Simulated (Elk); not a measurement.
# BaFeO3: moments or none, part 3 of 3

Aim: find out whether BaFeO3 carries moments when they start parallel, and what they gain.

Elk 11.2.3 (patched build); PBE; all-electron APW+lo, Dirac cores, scalar-relativistic bands.

So far. Step 3 (Run 2 (no spin polarisation)): It lies 1099 meV a seeded atom over the first start. Step 4 (An attempt with other settings): Taking so much of each cycle's output makes the cycles overshoot; a small step or a mixer with history is the cure.

The database entry behind the starting cell differs from later determinations by our own check (an axis about 1.3 % long against later determinations), so it need not match the best structure at ambient conditions.

## 6. Orbital moments

Level of this step: PBE; all-electron APW+lo, Dirac cores, scalar-relativistic bands with second-variational spin-orbit coupling (Elk).

Orbital moments arise only with spin–orbit coupling, and measured moments hold them.

The run goes on from the saved lowest state, with the moments along the z axis of the cell.

The input, elk.in:

```
tasks
  1
  15

xctype
  20

reducebf
  0.6

epsengy
  1e-05

maxscl
  100

rgkmax
  7.0

nempty
  12

swidth
  0.003

lmaxi
  3

spinpol
  .true.

spinorb
  .true.

cmagz
  .true.

sppath
  './'

avec
  7.59669902100 0.00000000000 0.00000000000
  0.00000000000 7.59669902100 0.00000000000
  0.00000000000 0.00000000000 7.59669902100

atoms
  3
  'Ba.in'
  1
  0.0000000000 0.0000000000 0.0000000000   0.000000 0.000000 0.000000
  'Fe.in'
  1
  0.5000000000 0.5000000000 0.5000000000   0.000000 0.000000 -0.000300
  'O.in'
  3
  0.5000000000 0.5000000000 0.0000000000   0.000000 0.000000 0.000000
  0.0000000000 0.5000000000 0.5000000000   0.000000 0.000000 0.000000
  0.5000000000 0.0000000000 0.5000000000   0.000000 0.000000 0.000000

ngridk
  6 6 6
```

On the command line:

```
OMP_NUM_THREADS=4 elk
```

Numbers of over 12 decimals in the logs are rounded to 6 here.

Output:

```text
Warning(chksvso): spin-orbit splittings by the second variation are low [figures from our tests cut]: local-orbitals by j (lorbdm 7 and 8, zora) mend levels alone

--- INFO.OUT ---
┌─────────────────────────┐
│ Elk code version 11.2.3 │
└─────────────────────────┘

All units are atomic (Hartree, Bohr, etc.)

┌──────────────────────────────────────────┐
│ Ground-state run resuming from STATE.OUT │
└──────────────────────────────────────────┘

Lattice vectors :
   7.596699021       0.000000000       0.000000000
   0.000000000       7.596699021       0.000000000
   0.000000000       0.000000000       7.596699021

Species : 1 (Ba)
 parameters loaded from : Ba.in
 name : barium
 nuclear charge    :   -56.00000000
 electronic charge :    56.00000000
 atomic mass :    250331.8071
 muffin-tin radius :    2.800000000
 number of radial points in muffin-tin :   1393
 inner part over the whole radius :   0.9950032293E-02
 number on inner part of muffin-tin    :    996
 approximate nuclear radius :   0.9171481901E-04
 number of mesh points to nuclear radius :    504
 atomic positions (lattice), magnetic fields (Cartesian) :
  1 :   0.00000000  0.00000000  0.00000000    0.00000000  0.00000000  0.00000000

Species : 2 (Fe)
 parameters loaded from : Fe.in
 name : iron
 nuclear charge    :   -26.00000000
 electronic charge :    26.00000000
 atomic mass :    101799.2075
 muffin-tin radius :    2.141914006
 number of radial points in muffin-tin :    993
 inner part over the whole radius :   0.9919286542E-02
 number on inner part of muffin-tin    :    698
 approximate nuclear radius :   0.7160107270E-04
 number of mesh points to nuclear radius :    334
 atomic positions (lattice), magnetic fields (Cartesian) :
  1 :   0.50000000  0.50000000  0.50000000    0.00000000  0.00000000  0.00000000

Species : 3 (O)
 parameters loaded from : O.in
 name : oxygen
 nuclear charge    :   -8.000000000
 electronic charge :    8.000000000
 atomic mass :    29165.12205
 muffin-tin radius :    1.606435505
 number of radial points in muffin-tin :    593
 inner part over the whole radius :   0.9821042156E-02
 number on inner part of muffin-tin    :    406
 approximate nuclear radius :   0.5115538663E-04
 number of mesh points to nuclear radius :    174
 atomic positions (lattice), magnetic fields (Cartesian) :
  1 :   0.50000000  0.50000000  0.00000000    0.00000000  0.00000000  0.00000000
  2 :   0.00000000  0.50000000  0.50000000    0.00000000  0.00000000  0.00000000
  3 :   0.50000000  0.00000000  0.50000000    0.00000000  0.00000000  0.00000000

Total number of atoms per unit cell :    5
Total muffin-tin volume :    185.2095994
 ratio of muffin-tin to unit cell volume :   0.4224630518

Spin treatment :
 spin-polarised
 spin-orbit coupling
 global magnetic field (Cartesian) :    0.000000000       0.000000000       0.000000000
 collinear magnetisation in z-direction

Number of Bravais lattice symmetries :   48
Number of crystal symmetries         :    8
Crystal has inversion symmetry
Real symmetric eigensolver will be used

k-point grid :      6     6     6
k-point offset :    0.000000000       0.000000000       0.000000000
k-point set is reduced with full crystal symmetry group
Total number of k-points :       44

Muffin-tin radius times maximum |G+k| :    7.000000000
 using average radius
Maximum |G+k| for APW functions       :    3.585617181
Maximum (1/2)|G+k|²                   :    6.428325284
Maximum |G| for potential and density :    12.00000000
Constant for pseudocharge density :    8
 order of it for each species :   15  15  15
 order of it for pair densities of each species (exact exchange by exxq0 0: 15) :   15  12   5
Radial integration step length :    1

G-vector grid sizes :     30    30    30
Number of G-vectors :    12893

Maximum angular momentum used for
 APW functions            :    8
 outer part of muffin-tin :    6
 inner part of muffin-tin :    3

Number of empty states         :     60
Total number of valence states :    176
Total number of core states    :     52

Third-order local-orbitals added for an l without core states : T
Total number of local-orbitals :     65

Exchange-correlation functional :     20     0     0
 Perdew-Burke-Ernzerhof, Phys. Rev. Lett. 77, 3865 (1996)
 gradient requirement :    1
 generalised gradient approximation (GGA)

Smearing type :    3
 Fermi-Dirac
Smearing width :   0.3000000000E-02
Effective electronic temperature (K) :    947.3250744

Mixing type :    3
 Broyden mixing, J. Phys. A: Math. Gen. 17, L317 (1984)

Potential read in from STATE.OUT

┌──────────────────────────────┐
│ Self-consistent loop started │
└──────────────────────────────┘

[... earlier loops left out ...]

┌──────────────────┐
│ Loop number : 15 │
└──────────────────┘

Energies :
 Fermi                       :     0.243911
 sum of occupied eigenvalues :     -5853.5773917050
 electron kinetic            :      10203.388627755
 core electron kinetic       :      9748.0598316673
 Coulomb                     :     -19561.554206064
 Coulomb potential           :     -15692.367057300
 nuclear-nuclear             :     -1027.0915150280
 electron-nuclear            :     -21397.065967372
 Hartree                     :      2862.6032763361
 Madelung                    :     -11715.370677414
 xc potential                :     -364.38196954963
 xc effective B-field        :    -0.216993
 external B-field            :      0.000000
 exchange                    :     -274.81529033529
 correlation                 :     -5.077993
 electron entropic           :    -0.10616655555908E-02
 total energy                :     -9638.0599235104
 (external B-field energy excluded from total)

Density of states at Fermi energy :    34.63564719
 (states/Hartree/unit cell)

Estimated indirect band gap :   0.1127212549E-01
 from k-point 4 to k-point 35
Estimated direct band gap   :   0.1545722007E-01
 at k-point 5

Charges :
 core                        :    52.00000000
 valence                     :    54.00000000
 interstitial                :    6.801824388
 muffin-tins (core leakage)
  species : 1 (Ba)
   atom 1                    :    53.75876841     (  0.5073275652E-05)
  species : 2 (Fe)
   atom 1                    :    24.15567970     ( -0.2192832262E-06)
  species : 3 (O)
   atom 1                    :    7.094529423     ( -0.1695639109E-06)
   atom 2                    :    7.094599039     ( -0.1695646308E-06)
   atom 3                    :    7.094599039     ( -0.1695646308E-06)
 total in muffin-tins        :    99.19817561
 total calculated charge     :    105.9995918
 total charge                :    106.0000000
 error                       :   0.4082102470E-03

Moments :
 interstitial                :   0.1571948210
 muffin-tins
  species : 1 (Ba)
   atom 1                    :   0.1637150852E-01
  species : 2 (Fe)
   atom 1                    :    3.159358598
  species : 3 (O)
   atom 1                    :   0.1707878057
   atom 2                    :   0.1713398913
   atom 3                    :   0.1713398913
 total in muffin-tins        :    3.689197695
 total moment                :    3.846392516

┌──────────────────────────────┐
│ Self-consistent loop stopped │
└──────────────────────────────┘

Wrote STATE.OUT
```

Wall time 4.7 min (4 threads of Arm Neoverse V2, shared host); peak memory 0.53 GiB.

Spin moment in the muffin-tin sphere by atom:

```
atom  spin moment in the muffin-tin sphere (μB)
 Ba1                                       0.02
 Fe2                                       3.16
  O3                                       0.17
  O4                                       0.17
  O5                                       0.17
```

This step gave:

```
density of states at the Fermi level : 1.273 states/eV/cell
moment between the spheres           : 0.1572 μB
magnetization                        : 3.846 μB
final state                          : ferromagnetic
```

Orbital moment <L> in the sphere by atom:

```csv
atom,x (μB),y (μB),z (μB),size
Ba1,0.0000,0.0000,0.0012,0.0012
Fe2,0.0000,0.0000,0.0221,0.0221
O3,0.0000,0.0000,-0.0014,0.0014
O4,0.0000,0.0000,0.0044,0.0044
O5,0.0000,0.0000,0.0044,0.0044
```

## 7. Outcome

- lower run: with moments
- largest site moment: 3.16 μB
- energy gained by spin polarisation: 1099 meV a seeded atom
- with spin–orbit coupling: largest spin moment and its orbital moment: 3.16 and 0.0221 μB

**Reading.** The crystal holds moments, up to 3.16 μB, and gains 1099 meV a seeded atom by them. The orbital moment is almost quenched. No antiferromagnetic order was tried, so the session says nothing on how the moments order. With a GGA and lmaxo under 10 this build's totals carry angular errors that reach some ten meV an atom in oxides, so smaller differences are in doubt.

[Logs and program files are shortened in this print: banners, set-up blocks, solver, clock and traceback lines can be left out without a mark of their own.]

[Logs are printed without paths, hosts, clocks, repeated set-up lines and the standing remarks that a program may print on its own settings, such as how far it seeks lower states.]

[Hosts, paths, dates, database ids (printed as entryN), source tags and the programs' standing remarks are cut or masked in the printed files.]

[Where a cell is said to come from a database of computed structures, the database is the Materials Project.]
